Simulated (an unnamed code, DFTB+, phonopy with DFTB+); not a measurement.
**SrTl (Pm-3m): a ladder of cost for phonons**

What does a cheap method lose on the vibrations of SrTl (Pm-3m)?

Program: the unnamed code. Level of theory: DFT LDA, scalar-relativistic, plane waves, PAW (first level). Results are calculated unless marked as measured.

The database entry behind the starting cell is an old determination (1933), so it need not match the best structure at ambient conditions.

## Step 1: Starting point

Symmetry: Pm-3m, No. 221, cubic system. The conventional cell has a = 4.032 Å, b = 4.032 Å, c = 4.032 Å, α = 90.00°, β = 90.00°, γ = 90.00°. Nearest to Sr lie 8 Tl at 3.49 Å. Tl has 8 Sr at 3.49 Å nearest. Farther neighbours are not listed.

## Step 2: A first look

A cheap run with smearing and empty bands tells whether the crystal has a gap, which sets the smearing width and the k meshes later on.

The input, input.yaml:

```yaml
crystal:
  lattice:
    - [4.032, 0.0, 0.0]
    - [0.0, 4.032, 0.0]
    - [0.0, 0.0, 4.032]
  atoms:
    - { symbol: Sr, position: [0.0, 0.0, 0.0] }
    - { symbol: Tl, position: [0.5, 0.5, 0.5] }
kpoints:
  mp_grid: { grid: [4, 4, 4] }
hamiltonian:
  xc: lda
scf:
  occupations: { method: gaussian, width: 0.1 }
output:
  forces: true
  stress: true
  eigenvalues: true
```

Command:

```
$ dft run input.yaml --threads 2 --pin off --max-ram 5120MiB --backend cpu --events-out ev --progress --plain --runs-dir out
```

Numbers of over 12 decimals in the logs are rounded to 6 here.

Log:

```text
Engine: dft, x86_64-unknown-linux-gnu
Pseudopotentials: kind: paw
Pseudopotential: Sr, paw, valence charge 10, recommended cutoff 420 eV (normal), Sr.paw
Pseudopotential: Tl, paw, valence charge 13, recommended cutoff 420 eV (normal), Tl.paw
Functional definition: SPW92
  exchange = slater_x
  correlation = pw_c
Crystal: 2 atoms, lattice volume = 65.548 Å³
Basis set: ecut = 420 eV, 1309 PW (Γ)
Bands: 16, of which v1, the nominal top of the filled ones, is band 12 counted from 1 (11 counted from 0)
Symmetry: 48 space group operations
Space group: Pm-3m (ITA 221), of the structure as read, at distance tolerance 4.0e-5 Å
k-points: 10 of 64
Non-local potential: Sr, projectors of the file, l = 0: 3, l = 1: 2, l = 2: 2
Non-local potential: Tl, projectors of the file, l = 0: 2, l = 1: 2, l = 2: 2, l = 3: 1
PAW form: soft (Blöchl's): semilocal exchange-correlation on the pseudo side does not see the compensation charge
[...]
E_ewald      = -1735.200804
  E_core_change = 0.152575  (= ΣΔE_core)
  E_smearing   = -0.030571  (= −TS)
  E_closure    = -0.000000  (closes the sum)
  Σ components = -14591.724600   (vs F -14591.724600, Δ=0.00e0)
--- Forces (eV/Å), atoms counted from 1 ---
  atom   1  Sr     0.00000000     0.00000000     0.00000000
  atom   2  Tl     0.00000000    -0.00000000    -0.00000000
  max |Σ_I F_I| component: 2.42e-29 eV/Å
--- Stress (GPa, compression-positive) ---
       -1.929779      -0.000000       0.000000
       -0.000000      -1.929779       0.000000
        0.000000       0.000000      -1.929779
  P = ⅓ Tr σ = -1.9298 GPa (-19.298 kbar)
--- Band table (eV; the first three rows and the last of 10) ---
  k-point 0: bands = [... 8 lower, -2.5894, 0.7799, 9.9839, 9.9839, 11.5659, 11.5659, 11.5659, 13.0421]
  k-point 1: bands = [... 8 lower, -2.5850, 1.3732, 7.7336, 10.1495, 10.8246, 10.8246, 11.9602, 13.8071]
  k-point 2: bands = [... 8 lower, -2.5520, 2.2906, 5.7395, 10.3196, 10.3196, 10.3458, 13.8006, 14.6656]
  k-point 9: bands = [... 8 lower, -2.4580, 3.9238, 7.2792, 7.2792, 7.2792, 13.1263, 13.1263, 13.1263]
[key lines of the parts left out:]
SCF converged after 6 iterations
Free energy (F): -14591.724600 eV
Fermi energy:    8.628583 eV
```

Run time: 0.23 s. Hardware: 2 threads of AMD EPYC 9R45, shared host; peak memory 0.35 GiB; 0.37 s of CPU time.

Worked out from the results:

```
pressure          : -1.930 GPa
volume per atom   : 32.77 Å³
gap on the k-mesh : 0 eV
```

No gap opens on this mesh, so smearing is kept; the start stands at -1.9 GPa.

## Step 3: Relaxing the cell and atoms

Harmonic phonons need atoms free of forces, and the cell at zero pressure is wanted, so the reference level first brings cell and atoms to rest.

input.yaml, the sections that differ from step 2:

```yaml
kpoints:
  mp_grid: { grid: [10, 10, 10] }
output:
  forces: true
  stress: true
  eigenvalues: true
  write_density: true
  write_potential: true
  elf: true
  volumetric_format: npy
relax:
  adjacent_minimum: "off"
  f_tol: 0.005
  max_steps: 80
  cell: { stress_tol: 0.05 }
# crystal, hamiltonian, scf: as in step 2
```

Log:

```text
[...]
Crystal: 2 atoms, lattice volume = 65.548 Å³
Basis set: ecut = 420 eV, 1309 PW (Γ)
Bands: 16, of which v1, the nominal top of the filled ones, is band 12 counted from 1 (11 counted from 0)
Symmetry: 48 space group operations
[...]
k-points: 56 of 1000
[...]
SCF iter   1: F=—  HF=-14591.948793 eV  |F-HF|=—  |Δ(HF+E_count)|=         —  Δρ=4.44e-3  dr2=6.07e-3  ethr=1.77e-3  ⟨swp⟩=8.1  Hψ=5609  notcnv=0
[...]
SCF iter   6: F=-14591.948056 eV  HF=-14591.948056 eV  |F-HF|=3.78e-10  |Δ(HF+E_count)|=   2.77e-8  Δρ=5.53e-6  dr2=1.62e-8  ethr=4.35e-10  ⟨swp⟩=10.2  Hψ=7582  notcnv=0
SCF 1 converged in 6 iterations: F = -14591.948056 eV  dr2 = 1.62e-8
[...]
relax step   1: F+E_penalty+E_count = -14591.94805650 eV  Δ(F+E_penalty+E_count) = +0.000e0 eV  max|allowed force component| = 2.093e-28 eV/Å  Δτ_max = 0.0000 Å  P = -1.780 GPa  Ω = 65.548 Å³  (6 SCF iters, dr2 threshold 1.00e-7 eV, accepted)
[...]
relax step   2: F+E_penalty+E_count = -14591.96900482 eV  Δ(F+E_penalty+E_count) = -2.095e-2 eV  max|allowed force component| = 6.903e-30 eV/Å  Δτ_max = 0.0000 Å  P = -0.466 GPa  Ω = 62.680 Å³  energy of the carried Pulay correction = +3.190e-4 eV  (5 SCF iters, dr2 threshold 2.00e-7 eV, accepted)
[...]
relax step   4: F+E_penalty+E_count = -14591.97037213 eV  Δ(F+E_penalty+E_count) = -5.293e-6 eV  max|allowed force component| = 3.353e-30 eV/Å  Δτ_max = 0.0000 Å  P = -0.002 GPa  Ω = 61.824 Å³  energy of the carried Pulay correction = +4.191e-4 eV  (4 SCF iters, dr2 threshold 7.91e-9 eV, accepted)
[...]
relax step   5: F+E_penalty+E_count = -14591.96996738 eV  Δ(F+E_penalty+E_count) = +4.047e-4 eV  max|allowed force component| = 1.072e-29 eV/Å  Δτ_max = 0.0000 Å  P = -0.004 GPa  Ω = 61.824 Å³  stress off target by 3.86e-3 GPa  SCF on the basis re-selected at this cell (its energy is not comparable with the rows above)  (5 SCF iters)
basis re-selected at this cell: Δ(F+E_penalty+E_count) = +4.047e-4 eV, ΔP = -0.002 GPa vs the last step (what re-selecting the basis moved, of the pressure what is left beyond the Pulay correction that the steps carried, after the strain that the cell walked since its last selection, with what the two solves' SCF thresholds leave and, on support functions, any second-order correction that the steps lacked; it is no m [...]
SCF converged after 5 iterations
Free energy (F): -14591.969967 eV
[...]
Internal energy: -14591.968136 eV  (E = F + TS)
E sigma→0 (E₀):  -14591.969052 eV
Entropy (-TS):   -0.001831 eV (-0.916 meV/atom)
Fermi energy:    9.455366 eV
[...]
--- Stress (GPa, compression-positive) ---
       -0.003863       0.000000       0.000000
        0.000000      -0.003863       0.000000
        0.000000       0.000000      -0.003863
  P = ⅓ Tr σ = -0.0039 GPa (-0.039 kbar)
--- Band table (eV; the first three rows and the last of 56) ---
  k-point 0: bands = [... 8 lower, -1.9276, 1.2630, 10.6237, 10.6237, 12.4274, 12.4274, 12.4274, 14.2933]
  k-point 1: bands = [... 8 lower, -1.9265, 1.3735, 10.2330, 10.6517, 12.1365, 12.2171, 12.2171, 14.6680]
  k-point 2: bands = [... 8 lower, -1.9238, 1.6909, 9.0797, 10.7287, 11.7895, 11.7895, 12.4273, 14.6585]
  k-point 55: bands = [... 8 lower, -1.7745, 4.7001, 7.8189, 7.8189, 7.8189, 14.1039, 14.1039, 14.1039]
--- Relaxed structure (4 steps of the walk, 4 accepted, 1 SCFs on fresh bases) ---
  F+E_penalty+E_count = -14591.96996738 eV   max|allowed force component| = 1.072e-29 eV/Å   (the final SCF, on the basis selected at the relaxed cell)
  cell:  # Å, volume = 61.8236 Å³
    - [3.954133, 0, 0]
    - [0, 3.954133, 0]
    - [0, 0, 3.954133]
  atoms:
    - { symbol: Sr, position: [0, 0, 0] }
    - { symbol: Tl, position: [0.5, 0.5, 0.5] }
```

Run time: 2.7 s. Hardware: 2 threads; peak memory 0.43 GiB; 5.1 s of CPU time.

The steps of the relaxation:

```csv
step,energy less that of the first step (eV),largest force component (eV/Å),pressure (GPa),volume (Å³)
1,0.0000,0.0000,-1.78,65.55
2,-0.0209,0.0000,-0.47,62.68
3,-0.0223,0.0000,0.06,61.72
4,-0.0223,0.0000,0.00,61.82
5*,-0.0219,0.0000,0.00,61.82
```

Relaxation steps marked * repeat the geometry before them on a plane-wave basis chosen anew for their cell, so energy and pressure can jump there.

Forces are held to the 48 operations that the run works with; a distortion that breaks them can't arise in this run.

```csv
"conventional cell, symmetrised",before,after,change
a (Å),4.032,3.954,-1.9 %
b (Å),4.032,3.954,-1.9 %
c (Å),4.032,3.954,-1.9 %
volume (Å³/atom),32.77,30.91,-5.7 %
```

The relaxed structure:

```xyz
2
Lattice="3.9541 0.0000 0.0000 0.0000 3.9541 0.0000 0.0000 0.0000 3.9541" Properties=species:S:1:pos:R:3 pbc="T T T"
Sr    0.0000    0.0000    0.0000
Tl    1.9771    1.9771    1.9771
```

Worked out from the results:

- pressure: -0.003863 GPa
- volume per atom: 30.91 Å³

## Step 4: Tight relaxation

Linear response wants forces and stress near zero, so the relaxation is tightened. Mesh or smearing change with it, which can move the cell a little.

The input, input.yaml:

```yaml
crystal:
  lattice:
    - [3.9541334349, 0.0, 0.0]
    - [0.0, 3.9541334349, 0.0]
    - [0.0, 0.0, 3.9541334349]
  atoms:
    - { symbol: Sr, position: [0.0, 0.0, 0.0] }
    - { symbol: Tl, position: [0.5, 0.5, 0.5] }
kpoints:
  mp_grid: { grid: [12, 12, 12] }
hamiltonian:
  xc: lda
scf:
  occupations: { method: methfessel_paxton, width: 0.15 }
output:
  forces: true
  stress: true
  eigenvalues: true
relax:
  adjacent_minimum: "off"
  f_tol: 0.001
  max_steps: 60
  cell: { stress_tol: 0.01 }
```

Log:

```text
[...]
Crystal: 2 atoms, lattice volume = 61.824 Å³
Basis set: ecut = 420 eV, 1213 PW (Γ)
Bands: 16, of which v1, the nominal top of the filled ones, is band 12 counted from 1 (11 counted from 0)
Symmetry: 48 space group operations
[...]
k-points: 84 of 1728
[...]
SCF iter   1: F=—  HF=-14591.960493 eV  |F-HF|=—  |Δ(HF+E_count)|=         —  Δρ=4.42e-3  dr2=5.75e-3  ethr=1.77e-3  ⟨swp⟩=7.9  Hψ=8424  notcnv=0
[...]
SCF iter   7: F=-14591.959367 eV  HF=-14591.959367 eV  |F-HF|=3.59e-8  |Δ(HF+E_count)|=   1.24e-7  S|Δr|=    0.00e0  Δρ=5.32e-6  dr2=4.01e-8  ethr=4.35e-10  ⟨swp⟩=7.0  Hψ=6785  notcnv=0
SCF 1 converged in 7 iterations: F = -14591.959367 eV  dr2 = 4.01e-8
[...]
relax step   1: F+E_penalty+E_count = -14591.95936692 eV  Δ(F+E_penalty+E_count) = +0.000e0 eV  max|allowed force component| = 2.630e-29 eV/Å  Δτ_max = 0.0000 Å  P = -0.167 GPa  Ω = 61.824 Å³  (7 SCF iters, dr2 threshold 1.00e-7 eV, accepted)
[...]
relax step   2: F+E_penalty+E_count = -14591.95954941 eV  Δ(F+E_penalty+E_count) = -1.825e-4 eV  max|allowed force component| = 5.916e-30 eV/Å  Δτ_max = 0.0000 Å  P = -0.026 GPa  Ω = 61.571 Å³  energy of the carried Pulay correction = +2.956e-5 eV  (4 SCF iters, dr2 threshold 6.98e-8 eV, accepted)
[...]
relax step   4: F+E_penalty+E_count = -14591.95952290 eV  Δ(F+E_penalty+E_count) = +3.577e-5 eV  max|allowed force component| = 2.235e-30 eV/Å  Δτ_max = 0.0000 Å  P = +0.000 GPa  Ω = 61.524 Å³  stress off target by 3.24e-4 GPa  SCF on the basis re-selected at this cell (its energy is not comparable with the rows above)  (6 SCF iters)
[...]
SCF converged after 6 iterations
Stability not checked: this state was not tested for a lower state beside it, because cold or Methfessel-Paxton smearing, or corrected tetrahedra, fill the levels in a way that the test cannot read (fill_not_monotonic; see scf.lower_state_search)
Free energy (F): -14591.959523 eV
[...]
Internal energy: -14591.957844 eV  (E = F + TS)
E sigma→0 (E₀):  -14591.959103 eV
Entropy (-TS):   -0.001679 eV (-0.839 meV/atom)
Fermi energy:    9.484479 eV
[...]
--- Stress (GPa, compression-positive) ---
        0.000324      -0.000000      -0.000000
       -0.000000       0.000324       0.000000
       -0.000000       0.000000       0.000324
  P = ⅓ Tr σ = 0.0003 GPa (0.003 kbar)
--- Band table (eV; the first three rows and the last of 84) ---
  k-point 0: bands = [... 8 lower, -1.8705, 1.3053, 10.6812, 10.6812, 12.5019, 12.5019, 12.5019, 14.4032]
  k-point 1: bands = [... 8 lower, -1.8698, 1.3829, 10.4211, 10.7007, 12.2442, 12.3484, 12.3484, 14.7446]
  k-point 2: bands = [... 8 lower, -1.8677, 1.6088, 9.5712, 10.7558, 12.0069, 12.0069, 12.3235, 14.7372]
  k-point 83: bands = [... 8 lower, -1.7153, 4.7673, 7.8657, 7.8657, 7.8657, 14.1903, 14.1903, 14.1903]
--- Relaxed structure (3 steps of the walk, 3 accepted, 1 SCFs on fresh bases) ---
[...]
cell:  # Å, volume = 61.5244 Å³
    - [3.947745, 0, 0]
    - [0, 3.947745, 0]
    - [0, 0, 3.947745]
  atoms:
    - { symbol: Sr, position: [0, 0, 0] }
    - { symbol: Tl, position: [0.5, 0.5, 0.5] }
```

The job ended after 2.9 s (2 threads; peak memory 0.45 GiB).

The steps of the relaxation:

```csv
step,energy less that of the first step (eV),largest force component (eV/Å),pressure (GPa),volume (Å³)
1,0.0000,0.0000,-0.17,61.82
2,-0.0002,0.0000,-0.03,61.57
3,-0.0002,0.0000,0.00,61.52
4*,-0.0002,0.0000,0.00,61.52
```

Relaxation steps marked * repeat the geometry before them on a plane-wave basis chosen anew for their cell, so energy and pressure can jump there.

Forces are held to the 48 operations that the run works with; a distortion that breaks them can't arise in this run.

```csv
"conventional cell, symmetrised",before,after,change
a (Å),3.954,3.948,-0.2 %
b (Å),3.954,3.948,-0.2 %
c (Å),3.954,3.948,-0.2 %
volume (Å³/atom),30.91,30.76,-0.5 %
```

The relaxed structure:

```cif
data_structure
_symmetry_space_group_name_H-M 'P 1'
_symmetry_Int_Tables_number 1
_cell_length_a 3.9477
_cell_length_b 3.9477
_cell_length_c 3.9477
_cell_angle_alpha 90.000
_cell_angle_beta 90.000
_cell_angle_gamma 90.000
_cell_volume 61.52
loop_
_atom_site_label
_atom_site_type_symbol
_atom_site_fract_x
_atom_site_fract_y
_atom_site_fract_z
_atom_site_occupancy
Sr1 Sr 0.00000 0.00000 0.00000 1
Tl2 Tl 0.50000 0.50000 0.50000 1
```

Numbers from this step:

```yaml
pressure: 3.24e-4 GPa
volume_per_atom: 30.76 Å³
```

The pressure is down to 3.2e-4 GPa, small enough for phonons.

## Step 5: Reference phonons by linear response

Linear response needs no supercell and no finite shift, so it serves as the reference.

The input, input.yaml:

```yaml
crystal:
  lattice:
    - [3.9477449423, 0.0, 0.0]
    - [0.0, 3.9477449423, 0.0]
    - [0.0, 0.0, 3.9477449423]
  atoms:
    - { symbol: Sr, position: [0.0, 0.0, 0.0] }
    - { symbol: Tl, position: [0.5, 0.5, 0.5] }
kpoints:
  mp_grid: { grid: [12, 12, 12] }
hamiltonian:
  xc: lda
scf:
  occupations: { method: methfessel_paxton, width: 0.15 }
output:
  eigenvalues: true
phonons:
  method: dfpt
  qmesh: [3, 3, 3]
  temperatures: { t_max: 1000, t_step: 50 }
  qpath:
    path:
      - [[0.0, 0.0, 0.0], [0.0, 0.5, 0.0], [0.5, 0.5, 0.0], [0.0, 0.0, 0.0], [0.5, 0.5, 0.5], [0.0, 0.5, 0.0]]
      - [[0.5, 0.5, 0.5], [0.5, 0.5, 0.0]]
    npoints: 12
```

Log:

```text
[...]
Crystal: 2 atoms, lattice volume = 61.524 Å³
Basis set: ecut = 420 eV, 1213 PW (Γ), exchange–correlation on 54×54×54 points (8 copies of the dense FFT grid, shifted against one another)
Bands: 16, of which v1, the nominal top of the filled ones, is band 12 counted from 1 (11 counted from 0)
Symmetry: 48 space group operations
k-points: 84 of 1728
[...]
SCF iter   1: F=—  HF=-14591.960655 eV  |F-HF|=—  |Δ(HF+E_count)|=         —  Δρ=4.42e-3  dr2=5.73e-3  ethr=1.77e-3  ⟨swp⟩=7.7  Hψ=8402  notcnv=0
[...]
SCF iter  10: F=-14591.959523 eV  HF=-14591.959523 eV  |F-HF|=3.64e-12  |Δ(HF+E_count)|=  2.00e-11  S|Δr|=    0.00e0  Δρ=2.46e-8  dr2=2.56e-13  ethr=1.00e-12  ⟨swp⟩=8.0  Hψ=6971  notcnv=0
SCF 1 converged in 10 iterations: F = -14591.959523 eV  dr2 = 2.56e-13
[...]
phonons: the bands overlap, so this run is a metal and interpolates without the dipole-dipole term. If the crystal is really an insulator or semiconductor, its LO-TO splitting is missing
NSCF: frozen V_eff on 84 k-points
[...]
DFPT response loops at q = (0, 0, 0) (fractional): preconditioner auto → Kerker (q_TF=auto, 2.316 Å⁻¹) (partly filled bands, converged f_vac=0.000); β = 1.00, the filter's whole step (`scf.mixing.beta` (0.50) is not read by the response loops under this deck's `scf.mixing.preconditioner`; to damp them name `kerker` or `kerker_dos`, under which they read `scf.mixing.beta`, and type it under 1.00, their step now; both keys bind the ground state too); Broyden in place of MSR1
[...]
SCF converged after 10 iterations
[...]
Free energy (F): -14591.959523 eV
[...]
Internal energy: -14591.957844 eV  (E = F + TS)
E sigma→0 (E₀):  -14591.959104 eV
Entropy (-TS):   -0.001679 eV (-0.839 meV/atom)
Fermi energy:    9.484479 eV
[...]
--- Band table (eV; the first three rows and the last of 84) ---
  k-point 0: bands = [... 8 lower, -1.8705, 1.3053, 10.6812, 10.6812, 12.5019, 12.5019, 12.5019, 14.4032]
  k-point 1: bands = [... 8 lower, -1.8698, 1.3829, 10.4211, 10.7007, 12.2442, 12.3484, 12.3484, 14.7446]
  k-point 2: bands = [... 8 lower, -1.8677, 1.6088, 9.5712, 10.7558, 12.0069, 12.0069, 12.3235, 14.7372]
  k-point 83: bands = [... 8 lower, -1.7153, 4.7673, 7.8657, 7.8657, 7.8657, 14.1903, 14.1903, 14.1903]
--- Phonons (Γ-DFPT): 2 representative perturbations + reference (Σ response iterations 5) ---
  ASR residual: 2.855e-5 → 0.000e0 eV/Å²; symmetrization residual: 3.235e-6 eV/Å²
  ASR residual per site (eV/Å²): 2.86e-5 2.40e-5
  Γ frequencies (cm⁻¹): 0.00 0.00 0.00 98.90 98.90 98.90
--- Phonons (arbitrary-q DFPT): 4 irreducible q on the 3×3×3 mesh ---
  q = [0.0000, 0.0000, 0.0000] (star 1, of the zone-centre solve; hermiticity 2.93e-6, symmetrization 1.39e-11): -0.00 -0.00 -0.00 98.90 98.90 98.90
  q = [0.0000, 0.0000, 0.3333] (star 6, 4 solved perturbations in 1848 linear systems a pass and spin channel, the states on 588 of 1728 k-point pairs; hermiticity 1.37e-6, symmetrization 8.24e-11): 47.24 47.24 50.15 91.43 91.43 113.04
[...]
q = [0.3333, 0.3333, 0.3333] (star 8, 2 solved perturbations on 936 of 1728 k-point pairs; hermiticity 1.88e-6, symmetrization 2.18e-12): 44.85 50.72 50.72 109.50 112.26 112.26
  sum rule: each row above includes the acoustic sum rule's correction from the zone centre's row sums; it moved no ω² by more than (0.30 cm⁻¹)²
  mesh force constants: q→R imaginary residual 1.61e-16; ASR residual 2.855e-5 → 0.000e0 eV/Å²; symmetrization residual 2.665e-15 eV/Å²
  interpolated dispersion: 74 rows × 6 modes
  density of states and harmonic sums: on the 18×18×18 q-mesh, interpolated from the force constants of a 3×3×3 supercell (no non-analytic term)
  largest difference from the sums on the solved wave vectors: F 3.45e-2 eV, S 4.40e-5 and C_V 9.53e-6 eV/K
  zero-point energy: 0.027863 eV/cell   skipped modes (ω ≤ 0): 3   left out of the sums: 8.57e-5 of the cell's modes: C_V's classical limit lies that fraction below 3 k_B per atom; for a crystal, a wire or a layer, F and S can be off by more, and a phonons.interpolated_qmesh denser along its periods is the remedy for the sampling
```

Elapsed: 91 s, on 2 threads; peak memory 2.2 GiB; 3 min of CPU time.

Worked out from the results:

| Property | Result |
| --- | --- |
| sum-rule residual before enforcement | 2.86e-5 eV/Å² |
| lowest frequency on the path | 0 cm⁻¹ |
| share of modes beyond 3i cm⁻¹ on the dense interpolated mesh | 0 |
| mean frequency | 74.9 cm⁻¹ |
| Debye temperature (second moment) | 151 K |
| logarithmic mean frequency | 67.5 cm⁻¹ |
| highest optical zone-centre mode (no LO-TO term) | 98.9 cm⁻¹ |
| lowest optical zone-centre mode | 98.9 cm⁻¹ |
| lowest mode on the q mesh (acoustic ones at the zone centre apart) | 28.09 cm⁻¹ |
| zero-point energy per atom | 13.93 meV |
| heat capacity at 300 K | 24.63 J/(mol atoms K) |
| vibrational entropy at 300 K | 53.25 J/(mol atoms K) |

Frequencies (cm⁻¹) at each irreducible wavevector; negative means imaginary. Frequencies by wavevector:

```csv
q (fractions),star,mode 1,mode 2,mode 3,mode 4,mode 5,mode 6
0 0 0,1,0,0,0,98.9,98.9,98.9
0 0 0.3333,6,47.24,47.24,50.15,91.43,91.43,113
0 0.3333 0.3333,12,28.09,48.21,53.4,80.48,112.5,119.4
0.3333 0.3333 0.3333,8,44.85,50.72,50.72,109.5,112.3,112.3
```

No LO-TO term; unit eigenvectors of the mass-weighted matrix. The modes at Γ (shares of kinetic energy by element, %):

```csv
mode,frequency (cm⁻¹),symmetry,Sr %,Tl %
1,0.0,T1u,30,70
2,0.0,T1u,30,70
3,0.0,T1u,30,70
4,98.9,T1u,70,30
5,98.9,T1u,70,30
6,98.9,T1u,70,30
```

Displacements in mode 4 (98.9 cm⁻¹), the largest set to 1:
```
Sr1  0.06  1.00 -0.83
Tl2 -0.03 -0.43  0.36
```

The lowest mode on the 3×3×3 mesh, acoustic ones at Γ apart, lies at 28 cm⁻¹.

[end of part 1 of 3]

[Host names and launcher messages were left out of these logs when they were recorded.]

[Logs are printed without paths, hosts, clocks, repeated set-up lines and the standing remarks that a program may print on its own settings, such as how far it seeks lower states.]

[Hosts, paths, dates, database ids (printed as entryN), source tags and the programs' standing remarks are cut or masked in the printed files.]
